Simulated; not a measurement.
# Direct or indirect: SiSe2 sheet (P-3m1)

```
Se Si
1.0
     3.50808    0.00000    0.00000
    -1.75404    3.03808    0.00000
     0.00000    0.00000   17.87000
Se Si
2 1
Direct
  0.33333 0.66667 0.41961
  0.66667 0.33333 0.58039
  0.00000 0.00000 0.50000
```

Method: PBE, independent particles, without spin-orbit coupling, line width 0.05 eV (Gaussian). The band structure gives a fundamental gap of 0.48 eV. The spectrum of vertical transitions near the edge:

```json
{"E (eV)": "0.00", "absorbance (%), E ∥ xy": "0.00"}
{"E (eV)": "0.12", "absorbance (%), E ∥ xy": "0.00"}
{"E (eV)": "0.24", "absorbance (%), E ∥ xy": "0.00"}
{"E (eV)": "0.36", "absorbance (%), E ∥ xy": "0.00"}
{"E (eV)": "0.48", "absorbance (%), E ∥ xy": "0.00"}
{"E (eV)": "0.60", "absorbance (%), E ∥ xy": "0.00"}
{"E (eV)": "0.72", "absorbance (%), E ∥ xy": "0.00"}
{"E (eV)": "0.84", "absorbance (%), E ∥ xy": "0.00"}
{"E (eV)": "0.96", "absorbance (%), E ∥ xy": "0.00"}
{"E (eV)": "1.08", "absorbance (%), E ∥ xy": "0.03"}
{"E (eV)": "1.20", "absorbance (%), E ∥ xy": "0.26"}
{"E (eV)": "1.32", "absorbance (%), E ∥ xy": "0.46"}
{"E (eV)": "1.44", "absorbance (%), E ∥ xy": "0.59"}
{"E (eV)": "1.56", "absorbance (%), E ∥ xy": "0.68"}
{"E (eV)": "1.68", "absorbance (%), E ∥ xy": "1.02"}
{"E (eV)": "1.80", "absorbance (%), E ∥ xy": "1.45"}
{"E (eV)": "1.92", "absorbance (%), E ∥ xy": "1.60"}
{"E (eV)": "2.04", "absorbance (%), E ∥ xy": "1.67"}
{"E (eV)": "2.16", "absorbance (%), E ∥ xy": "1.68"}
{"E (eV)": "2.28", "absorbance (%), E ∥ xy": "1.69"}
{"E (eV)": "2.40", "absorbance (%), E ∥ xy": "1.68"}
{"E (eV)": "2.52", "absorbance (%), E ∥ xy": "2.17"}
{"E (eV)": "2.64", "absorbance (%), E ∥ xy": "3.43"}
```

Problem. Is the gap direct or indirect, and about where do vertical transitions set in?

Solution. Indirect, by the band path, whose least direct gap is 1.09 eV. The curves fit this: they stay near zero above 0.48 eV and rise only from about 1.1 eV, though a forbidden direct transition would look alike. Lines are broadened by 0.05 eV, which spreads the edge, and phonons, which would give weak absorption from the fundamental gap up, are left out.

Note: cells built here by substitution need not match a known phase.

Measured cost of the runs behind these results (PBE, SiSe2, 3 atoms, k-mesh 9×9×1, cutoff 420 eV), all on 4 threads of Arm Neoverse V2, shared host:

| run | dense mesh | wall time |
| --- | --- | --- |
| cell relaxation | – | 6.1 s |
| SCF and bands | – | 1.9 s |
| SCF and optical response | 15×15×1 | 17 s |

[Logs are printed without paths, hosts, clocks, repeated set-up lines and the standing remarks that a program may print on its own settings, such as how far it seeks lower states.]
